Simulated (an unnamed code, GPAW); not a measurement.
**Polarisability and absorbance of two-dimensional NiSO (model structure)**

Aim: how much light one layer of NiSO (model structure) absorbs, and at which energies. The structure is a model built here, which may or may not match a known phase. The cell is first relaxed with the unnamed code.

Method: DFT, PBE, plane-wave PAW (GPAW data sets), scalar-relativistic, RPA, optical limit, in GPAW 26.7.0.

### Step 1. The starting structure

The cell holds 3 atoms: 1 Ni, 1 S and 1 O. Its edges and angles: a = 3.189 Å, b = 3.189 Å, c = 28.126 Å, α = 90.0°, β = 90.0°, γ = 60.0°. The O of the upper face replaced by S in a single layer of NiO2. Vacuum lies along c. The height across the vacuum is the one that the program set for its solve, not the one typed.

### Step 2. Relaxation

The structure was built or cut out here, so it is relaxed before any spectrum is computed.

This step: DFT, PBE, plane-wave PAW, default files, scalar-relativistic, relaxation (unnamed code).

The input, input.yaml:

```yaml
crystal:
  lattice:
    - [3.1887478267, -5.8e-09, 0.0]
    - [1.5943739184, 2.7615366213, 0.0]
    - [0.0, 0.0, 17.90212731]
  atoms:
    - { symbol: Ni, position: [0.3333333333, 0.3333333333, 0.5], spin: 1.0 }
    - { symbol: S, position: [0.0, 0.0, 0.56040977] }
    - { symbol: O, position: [0.6666666667, 0.6666666667, 0.43959023] }
  periodic: [true, true, false]
magnetization:
  spin_polarized: true
kpoints:
  mp_grid: { grid: [8, 8, 1] }
scf:
  occupations: { method: fermi_dirac, width: 0.05 }
hamiltonian:
  xc: pbe
output:
  forces: true
  stress: true
relax:
  f_tol: 0.02
  max_steps: 50
  cell: {}
```

Run with:

```console
$ dft run input.yaml --threads 1 --pin off --max-ram 4096MiB --backend cpu --events-out ev --progress --plain --runs-dir out
```

Numbers of over 12 decimals in the logs are rounded to 6 here.

The program printed:

```text
Warning: crystal.periodic: the lattice vector that does not repeat stood 0.000° off the slab's normal, 17.902 Å along it as the deck builds it. The run solves the slab on a vector along the normal, 28.126 Å long, with every atom where it was (on the deck's vector they left 15.74 Å outside them, and the widest stretch free of ions among them is 1.08 Å). A fractional position that the run reports is one of the run's ce [...]
crystal.periodic: the lattice vector that does not repeat stood 0.000° off the slab's normal, 17.902 Å along it as the deck builds it. The run solves the slab on a vector along the normal, 28.126 Å long, with every atom where it was (on the deck's vector they left 15.74 Å outside them, and the widest stretch free of ions among them is 1.08 Å). A fractional position that the run reports is one of the run's cell, which [...]
Engine: dft, aarch64-unknown-linux-gnu
Pseudopotentials: kind: paw
Pseudopotential: Ni, paw, valence charge 18, recommended cutoff 420 eV (normal), Ni.paw
Pseudopotential: S, paw, valence charge 6, recommended cutoff 420 eV (normal), S.paw
Pseudopotential: O, paw, valence charge 6, recommended cutoff 420 eV (normal), O.paw
Functional definition: PBE
  parameter kappa = 0.804
  parameter beta = 0.066725
  exchange = pbe_x(kappa = kappa, mu = beta*pi^2/3)
  correlation = pbe_c(beta = beta)
Crystal: 3 atoms, lattice volume = 247.672 Å³
Basis set: ecut = 420 eV, 4893 PW (Γ), exchange–correlation on 48×48×384 points (8 copies of the dense FFT grid, shifted against one another)
Bands: 20, of which v1, the nominal top of the filled ones, is band 15 counted from 1 (14 counted from 0)
Symmetry: 6 space group operations
Space group: P3m1 (ITA 156), of the structure as read, at distance tolerance 6.3e-5 Å
Magnetic group: BNS 156.49 (UNI 1279), of the structure as read, at distance tolerance 6.3e-5 Å
k-points: 10 of 64 (time reversal used)
Non-local potential: Ni, projectors of the file, l = 0: 3, l = 1: 2, l = 2: 3, l = 3: 1
Non-local potential: S, projectors of the file, l = 0: 2, l = 1: 2, l = 2: 2
Non-local potential: O, projectors of the file, l = 0: 2, l = 1: 2, l = 2: 1
PAW form: soft (Blöchl's): semilocal exchange-correlation on the pseudo side does not see the compensation charge
PAW one-centre angular grid: Ni, 590 points (default); XC on 64 Gauss nodes
PAW one-centre angular grid: S, 110 points (default); XC on 64 Gauss nodes
PAW one-centre angular grid: O, 110 points (default); XC on 64 Gauss nodes
Initial density: superposition of atomic densities (neutral atoms: chi_scale 0, normalization atom)
Starting moments: Σ|m| = 1 μB on 1 of 3 sites
Initial wavefunctions: pseudopotential atomic-orbital guess
Functional: x = pbe(κ = 0.804, μ = 0.219515), c = pbe(β = 0.066725)
SCF iter   1: F=—  HF=-7308.291807 eV  |F-HF|=—  |Δ(HF+E_count)|=         —  Δρ=3.96e-2 (↑3.96e-2 ↓2.84e-2)  dr2=1.35e1  dr2_m=5.61e-1  M=0.134 μB ∫|m|=0.738 μB  β_m=0.30  ethr=3.10e-3  ⟨swp⟩=12.9  Hψ=3335  notcnv=0
Mixer restart at iter 1: flushing history
preconditioner: auto → LDOS  [metal: Δε(μ)=0.143 eV  Ē_g=10.743 eV  σ=0.050 eV  W_gap=0.48  n_scr=16 (ndim 8)  ℏωp=11.1 eV  f_vac=0.799  D(μ)=1.61/eV (n_scr^D=8)]
spin=Collinear: LDOS preconditioning applied to the charge; magnetization (m = ρ↑ − ρ↓) channel mixes plain (no charge-response kernel on spin).
SCF iter   2: F=—  HF=-7307.102123 eV  |F-HF|=—  |Δ(HF+E_count)|=    1.19e0  Δρ=2.50e-2 (↑2.50e-2 ↓1.76e-2)  dr2=3.38e0  dr2_m=4.74e-1  M=0.007 μB ∫|m|=0.662 μB  β_m=0.51  ethr=3.10e-3  ⟨swp⟩=3.5  Hψ=839  notcnv=0  defer=4
preconditioner: auto → none  [insulator: Δε(μ)=0.367 eV  Ē_g=10.323 eV  σ=0.050 eV  W_gap=0.95  n_scr=16 (ndim 8)  ℏωp=11.1 eV  f_vac=0.801  D(μ)=0.13/eV (n_scr^D=2)  ε∞_Penn≈2.1]
SCF iter   3: F=—  HF=-7307.317505 eV  |F-HF|=—  |Δ(HF+E_count)|=   2.15e-1  Δρ=1.04e-2 (↑1.04e-2 ↓9.74e-3)  dr2=1.34e0  dr2_m=9.76e-2  M=0.000 μB ∫|m|=0.421 μB  β_m=0.49  ethr=3.10e-3  ⟨swp⟩=4.0  Hψ=734  notcnv=0  defer=4
SCF iter   4: F=—  HF=-7307.812715 eV  |F-HF|=—  |Δ(HF+E_count)|=   4.95e-1  Δρ=1.47e-2 (↑1.47e-2 ↓1.21e-2)  dr2=6.56e0  dr2_m=1.64e-2  M=-0.000 μB ∫|m|=0.283 μB  β_m=0.32  ethr=3.10e-3  ⟨swp⟩=5.0  Hψ=1098  notcnv=0  defer=7  recentre
SCF iter   5: F=—  HF=-7307.335316 eV  |F-HF|=—  |Δ(HF+E_count)|=   4.77e-1  Δρ=5.45e-3 (↑4.42e-3 ↓5.45e-3)  dr2=2.17e-1  dr2_m=3.61e-2  M=-0.000 μB ∫|m|=0.283 μB  β_m=0.43  ethr=3.10e-3  ⟨swp⟩=4.0  Hψ=953  notcnv=0  defer=2
SCF iter   6: F=—  HF=-7307.370179 eV  |F-HF|=—  |Δ(HF+E_count)|=         —  Δρ=3.44e-3 (↑2.87e-3 ↓3.44e-3)  dr2=3.42e-2  dr2_m=1.85e-2  M=-0.000 μB ∫|m|=0.096 μB  β_m=0.43  ethr=7.23e-4  ⟨swp⟩=3.4  Hψ=770  notcnv=0  defer=3
SCF iter   7: F=—  HF=-7307.360989 eV  |F-HF|=—  |Δ(HF+E_count)|=   9.19e-3  Δρ=2.64e-3 (↑2.64e-3 ↓1.03e-3)  dr2=3.97e-2  dr2_m=2.98e-3  M=-0.000 μB ∫|m|=0.047 μB  β_m=0.46  ethr=1.14e-4  ⟨swp⟩=4.2  Hψ=867  notcnv=0  defer=3
SCF iter   8: F=—  HF=-7307.363989 eV  |F-HF|=—  |Δ(HF+E_count)|=   3.00e-3  Δρ=9.11e-4 (↑9.11e-4 ↓6.49e-4)  dr2=1.71e-3  dr2_m=9.03e-4  M=-0.000 μB ∫|m|=0.028 μB  β_m=0.56  ethr=1.14e-4  ⟨swp⟩=4.0  Hψ=774  notcnv=0  defer=3
SCF iter   9: F=—  HF=-7307.367492 eV  |F-HF|=—  |Δ(HF+E_count)|=   3.50e-3  Δρ=4.70e-4 (↑4.27e-4 ↓4.70e-4)  dr2=1.93e-3  dr2_m=2.43e-4  M=-0.000 μB ∫|m|=0.015 μB  β_m=0.71  ethr=5.69e-6  ⟨swp⟩=3.9  Hψ=1078  notcnv=0  defer=2
SCF iter  10: F=—  HF=-7307.367915 eV  |F-HF|=—  |Δ(HF+E_count)|=   4.23e-4  Δρ=2.79e-4 (↑2.79e-4 ↓2.57e-4)  dr2=1.62e-3  dr2_m=4.71e-6  M=0.000 μB ∫|m|=0.002 μB  β_m=0.65  ethr=5.69e-6  ⟨swp⟩=2.9  Hψ=835  notcnv=0  defer=2
SCF iter  11: F=—  HF=-7307.367986 eV  |F-HF|=—  |Δ(HF+E_count)|=   7.09e-5  Δρ=1.02e-4 (↑6.46e-5 ↓1.02e-4)  dr2=1.69e-4  dr2_m=1.68e-6  M=-0.000 μB ∫|m|=0.002 μB  β_m=0.81  ethr=5.41e-6  ⟨swp⟩=2.5  Hψ=571  notcnv=0  defer=2
SCF iter  12: F=—  HF=-7307.368004 eV  |F-HF|=—  |Δ(HF+E_count)|=   1.81e-5  Δρ=5.00e-5 (↑1.42e-5 ↓5.00e-5)  dr2=1.81e-5  dr2_m=9.58e-7  M=-0.000 μB ∫|m|=0.001 μB  β_m=0.75  ethr=5.63e-7  ⟨swp⟩=2.2  Hψ=614  notcnv=0  defer=2
SCF iter  13: F=—  HF=-7307.368004 eV  |F-HF|=—  |Δ(HF+E_count)|=   1.45e-7  Δρ=3.00e-5 (↑1.79e-5 ↓3.00e-5)  dr2=6.54e-6  dr2_m=1.13e-7  M=-0.000 μB ∫|m|=0.000 μB  β_m=0.62  ethr=6.03e-8  ⟨swp⟩=2.9  Hψ=690  notcnv=0  defer=2
SCF iter  14: F=—  HF=-7307.368005 eV  |F-HF|=—  |Δ(HF+E_count)|=   4.47e-7  Δρ=3.94e-6 (↑3.14e-6 ↓3.94e-6)  dr2=5.35e-8  dr2_m=1.70e-8  M=-0.000 μB ∫|m|=0.000 μB  β_m=0.61  ethr=2.18e-8  ⟨swp⟩=2.9  Hψ=717  notcnv=0  defer=2
[...]
relax step   5: F+E_penalty+E_count = -7307.69558642 eV  Δ(F+E_penalty+E_count) = -4.012e-4 eV  max|allowed force component| = 3.356e-3 eV/Å  Δτ_max = 0.0041 Å  P = -0.008 N/m  Ω = 232.873 Å³  energy of the carried Pulay correction = +5.049e-3 eV  fix = [c, alpha, beta]  reactions: c -0.000 N/m  (10 SCF iters, dr2 threshold 5.50e-8 eV, accepted)
[...]
relax step   6: F+E_penalty+E_count = -7307.69183068 eV  Δ(F+E_penalty+E_count) = +3.756e-3 eV  max|allowed force component| = 3.375e-3 eV/Å  Δτ_max = 0.0000 Å  P = -0.086 N/m  Ω = 232.873 Å³  fix = [c, alpha, beta]  reactions: c -0.000 N/m  stress off target by 8.59e-2 N/m on what of the cell is left free  SCF on the basis re-selected at this cell (its energy is not comparable with the rows above)  (14 SCF iters)
[...]
relax step   7: F+E_penalty+E_count = -7307.69198367 eV  Δ(F+E_penalty+E_count) = -1.530e-4 eV  max|allowed force component| = 2.139e-3 eV/Å  Δτ_max = 0.0012 Å  P = -0.005 N/m  Ω = 232.538 Å³  energy of the carried Pulay correction = +1.232e-4 eV  fix = [c, alpha, beta]  reactions: c -0.000 N/m  (10 SCF iters, dr2 threshold 1.25e-8 eV, accepted)
iter 1 solved again at ethr=7.04e-7 eV; its pass at ethr=3.10e-3 eV (dr2=2.11e-4 eV) is discarded
SCF iter   1: F=—  HF=-7307.691760 eV  |F-HF|=—  |Δ(HF+E_count)|=         —  Δρ=2.81e-6 (↑2.80e-6 ↓2.81e-6)  dr2=1.75e-8  dr2_m=6.45e-12  M=-0.000 μB ∫|m|=0.000 μB  β_m=0.65  ethr=7.04e-7  ⟨swp⟩=5.3  Hψ=4994  notcnv=0
eigensolver tolerance schedule: the retry pair's looser diagonalisation over-reported the residual by 12052.70 of it (diagonalisation noise at an unbounded share of the residual, at the tolerance the schedule requests for it); recorded, not acted on — ethr = c·dr2/N_el stays at c = 1.0e-1
preconditioner: auto → none  [insulator: Δε(μ)=0.489 eV  Ē_g=10.274 eV  σ=0.050 eV  W_gap=0.98  n_scr=16 (ndim 8)  ℏωp=11.4 eV  f_vac=0.805  D(μ)=0.07/eV (n_scr^D=2)  ε∞_Penn≈2.2]
SCF iter   2: F=—  HF=-7307.691823 eV  |F-HF|=—  |Δ(HF+E_count)|=   6.29e-5  Δρ=3.34e-6 (↑3.34e-6 ↓3.31e-6)  dr2=2.89e-7  dr2_m=2.45e-12  M=-0.000 μB ∫|m|=0.000 μB  β_m=0.30  ethr=5.84e-11  ⟨swp⟩=5.5  Hψ=1471  notcnv=0
SCF iter   3: F=—  HF=-7307.691823 eV  |F-HF|=—  |Δ(HF+E_count)|=   1.22e-8  Δρ=2.41e-6 (↑2.37e-6 ↓2.41e-6)  dr2=1.37e-7  dr2_m=3.45e-12  M=-0.000 μB ∫|m|=0.000 μB  β_m=0.21  ethr=5.84e-11  ⟨swp⟩=2.4  Hψ=672  notcnv=0
SCF iter   4: F=—  HF=-7307.691823 eV  |F-HF|=—  |Δ(HF+E_count)|=   5.83e-9  Δρ=1.13e-6 (↑1.11e-6 ↓1.13e-6)  dr2=1.72e-8  dr2_m=2.63e-12  M=-0.000 μB ∫|m|=0.000 μB  β_m=0.33  ethr=5.84e-11  ⟨swp⟩=2.2  Hψ=559  notcnv=0
SCF iter   5: F=—  HF=-7307.691823 eV  |F-HF|=—  |Δ(HF+E_count)|=   1.15e-9  Δρ=3.80e-7 (↑3.53e-7 ↓3.80e-7)  dr2=1.13e-9  dr2_m=8.28e-13  M=-0.000 μB ∫|m|=0.000 μB  β_m=0.28  ethr=5.73e-11  ⟨swp⟩=1.4  Hψ=439  notcnv=0
SCF iter   6: F=—  HF=-7307.691823 eV  |F-HF|=—  |Δ(HF+E_count)|=  5.49e-10  Δρ=1.45e-7 (↑1.42e-7 ↓1.45e-7)  dr2=1.21e-10  dr2_m=6.06e-13  M=-0.000 μB ∫|m|=0.000 μB  β_m=0.59  ethr=3.77e-12  ⟨swp⟩=3.2  Hψ=846  notcnv=0
SCF iter   7: F=—  HF=-7307.691823 eV  |F-HF|=—  |Δ(HF+E_count)|=  5.16e-10  Δρ=1.96e-7 (↑1.79e-7 ↓1.96e-7)  dr2=2.76e-10  dr2_m=2.46e-13  M=-0.000 μB ∫|m|=0.000 μB  β_m=0.55  ethr=1.00e-12  ⟨swp⟩=2.2  Hψ=654  notcnv=0
SCF iter   8: F=—  HF=-7307.691823 eV  |F-HF|=—  |Δ(HF+E_count)|=  3.29e-10  Δρ=1.35e-7 (↑1.25e-7 ↓1.35e-7)  dr2=1.64e-10  dr2_m=8.97e-14  M=-0.000 μB ∫|m|=0.000 μB  β_m=0.50  ethr=1.00e-12  ⟨swp⟩=3.1  Hψ=732  notcnv=0
SCF iter   9: F=—  HF=-7307.691823 eV  |F-HF|=—  |Δ(HF+E_count)|=  5.09e-11  Δρ=8.92e-8 (↑7.99e-8 ↓8.92e-8)  dr2=5.76e-11  dr2_m=6.13e-14  M=-0.000 μB ∫|m|=0.000 μB  β_m=0.75  ethr=1.00e-12  ⟨swp⟩=1.2  Hψ=421  notcnv=0
SCF iter  10: F=—  HF=-7307.691823 eV  |F-HF|=—  |Δ(HF+E_count)|=  1.64e-11  Δρ=5.57e-8 (↑5.31e-8 ↓5.57e-8)  dr2=1.80e-11  dr2_m=1.20e-14  M=-0.000 μB ∫|m|=0.000 μB  β_m=0.88  ethr=1.00e-12  ⟨swp⟩=2.9  Hψ=690  notcnv=0
SCF iter  11: F=-7307.691823 eV  HF=-7307.691823 eV  |F-HF|=3.18e-11  |Δ(HF+E_count)|=  4.00e-11  Δρ=3.38e-8 (↑3.38e-8 ↓3.37e-8)  dr2=1.11e-11  dr2_m=8.12e-16  M=-0.000 μB ∫|m|=0.000 μB  ethr=1.00e-12  ⟨swp⟩=7.0  Hψ=2246  notcnv=0
the starting moments were not kept: the SCF closed with an absolute magnetisation of 5.7e-8 μB, where they sum to 1 μB in size (1 site). That is at most 0.1 of that sum. Measured as dr2_m measures the in/out step, that magnetisation stands 1.4e-15 eV from none, at or under the dr2_threshold of 2.0e-11 eV: it is no larger than a step whose dr2_m would equal this threshold.
SCF 8 converged in 11 iterations: F = -7307.691823 eV  dr2 = 1.11e-11
relax step   8: F+E_penalty+E_count = -7307.69182262 eV  Δ(F+E_penalty+E_count) = +1.611e-4 eV  max|allowed force component| = 2.136e-3 eV/Å  Δτ_max = 0.0000 Å  P = -0.007 N/m  Ω = 232.538 Å³  fix = [c, alpha, beta]  reactions: c -0.000 N/m  stress off target by 6.89e-3 N/m on what of the cell is left free  SCF on the basis re-selected at this cell (its energy is not comparable with the rows above)  (11 SCF iters)
basis re-selected at this cell: Δ(F+E_penalty+E_count) = +1.611e-4 eV, ΔP = -0.002 N/m vs the last step (what re-selecting the basis moved, of the pressure what is left beyond the Pulay correction that the steps carried, after the strain that the cell walked since its last selection, with what the two solves' SCF thresholds leave and, on support functions, any second-order correction that the steps lacked; it is no m [...]
SCF converged after 11 iterations
Magnetization: -0.0000 μB (15.0000 up, 15.0000 down)
Absolute magnetization: 0.0000 μB (∫|ρ↑−ρ↓|, with the PAW one-centre terms)
Spin contamination: 0.0000 ħ² per cell (⟨S²⟩ above its minimum at these occupations)
Per-site moments (μB) at R_I (Å): [(9.154343142316415e-9, 0.823383), (6.957519856022755e-9, 0.895496), (-2.335415082184408e-8, 0.823383)]
Free energy (F): -7307.691823 eV
Harris-Foulkes:  -7307.691823 eV  (|F-HF|=3.18e-11)
Internal energy: -7307.690789 eV  (E = F + TS)
E sigma→0 (E₀):  -7307.691306 eV
Entropy (-TS):   -0.001034 eV (-0.345 meV/atom)
Fermi energy:    -6.518950 eV
--- Per-component energies (eV) ---
  E_band       = -906.580536
  E_kinetic    = 558.014555
  E_local      = -64840.260704  (includes V_loc(G=0)·N_el)
  E_nonlocal   = 706.580771
  E_hartree    = 31756.023362
  E_xc         = -254.488813
  E_vxc        = -289.316970  (∫ρ·V_xc dr)
  E_paw        = -2381.207224  (= ΣΔE_a)
  E_vpaw       = -553.647552  (= ΣTr[D̂ρ^β])
  E_aug_tail   = 0.002917  (compensation charges beyond the density's cutoff)
  E_ewald      = 27147.644347
  E_smearing   = -0.001034  (= −TS)
  E_closure    = 0.000000  (closes the sum)
  Σ components = -7307.691823   (vs F -7307.691823, Δ=0.00e0)
--- Forces (eV/Å), atoms counted from 1 ---
  atom   1  Ni     0.00000000     0.00000000     0.00211290
  atom   2  S      0.00000000     0.00000000    -0.00213642
  atom   3  O      0.00000000     0.00000000     0.00002263
  max |Σ_I F_I| component: 8.92e-7 eV/Å
--- 2D stress c σ (N/m, compression-positive) ---
       -0.006888       0.000000      -0.000000
       -0.000000      -0.006888       0.000000
       -0.000000       0.000000      -0.000000
  P = ½ c Tr σ = -0.0069 N/m
--- Relaxed structure (6 steps of the walk, 6 accepted, 2 SCFs on fresh bases) ---
  F+E_penalty+E_count = -7307.69182262 eV   max|allowed force component| = 2.136e-3 eV/Å   (the final SCF, on the basis selected at the relaxed cell)
  cell:  # Å, volume = 232.5375 Å³
    - [3.089786, -5.635132637832447e-9, 0]
    - [1.544893, 2.675833, 0]
    - [0, 0, 28.125854]
  atoms:
    - { symbol: Ni, position: [0.333333, 0.333333, 0.314202] }
    - { symbol: S, position: [1.0461171538733771e-18, -2.80306246094199e-19, 0.358189] }
    - { symbol: O, position: [0.666667, 0.666667, 0.282360] }
```

Run time: 98 s. Hardware: 1 thread of Arm Neoverse V1, shared host; peak memory 0.48 GiB.

With the open boundary the program solves in a cell lengthened to 28.1 Å along the normal; volumes below are of that cell.

The steps of the relaxation:

```csv
step,energy less that of the first step (eV),largest force component (eV/Å),volume (Å³)
1,0.0000,2.8259,247.67
2,-0.2621,0.9995,244.76
3,-0.3225,0.2543,235.17
4,-0.3272,0.0297,233.56
5,-0.3276,0.0034,232.87
6*,-0.3238,0.0034,232.87
7,-0.3240,0.0021,232.54
8*,-0.3238,0.0021,232.54
```

Relaxation steps marked * repeat the geometry before them on a plane-wave basis chosen anew for their cell, so energy and pressure can jump there.

Forces are held to the 6 operations that the run works with; a distortion that breaks them can't arise in this run.

```csv
cell as run,before,after,change
a (Å),3.189,3.090,-3.1 %
b (Å),3.189,3.090,-3.1 %
```

The atoms that moved most (Å, along periodic axes as changes of fractional coordinates times the final cell, across vacuum about the mean position):

```csv
atom,dx,dy,dz,length
Ni1,0.000,0.000,-0.114,0.114
O3,0.000,0.000,0.072,0.072
S2,0.000,0.000,0.042,0.042
```

The relaxed structure:

```cif
data_structure
_symmetry_space_group_name_H-M 'P 1'
_symmetry_Int_Tables_number 1
_cell_length_a 3.0898
_cell_length_b 3.0898
_cell_length_c 28.1259
_cell_angle_alpha 90.000
_cell_angle_beta 90.000
_cell_angle_gamma 60.000
_cell_volume 232.54
loop_
_atom_site_label
_atom_site_type_symbol
_atom_site_fract_x
_atom_site_fract_y
_atom_site_fract_z
_atom_site_occupancy
Ni1 Ni 0.33333 0.33333 0.31420 1
S2 S 0.00000 0.00000 0.35819 1
O3 O 0.66667 0.66667 0.28236 1
```

The relaxation ends with a largest force component of 0.0021 eV/Å. No moment survives the cycle: this start ends non-magnetic.

(Part 1 of 2 ends here.)

[Machine, clock and banner lines and Python warnings are left out of the logs.]

[Logs are printed without paths, hosts, clocks, repeated set-up lines and the standing remarks that a program may print on its own settings, such as how far it seeks lower states.]

[Hosts, paths, dates, database ids (printed as entryN), source tags and the programs' standing remarks are cut or masked in the printed files.]
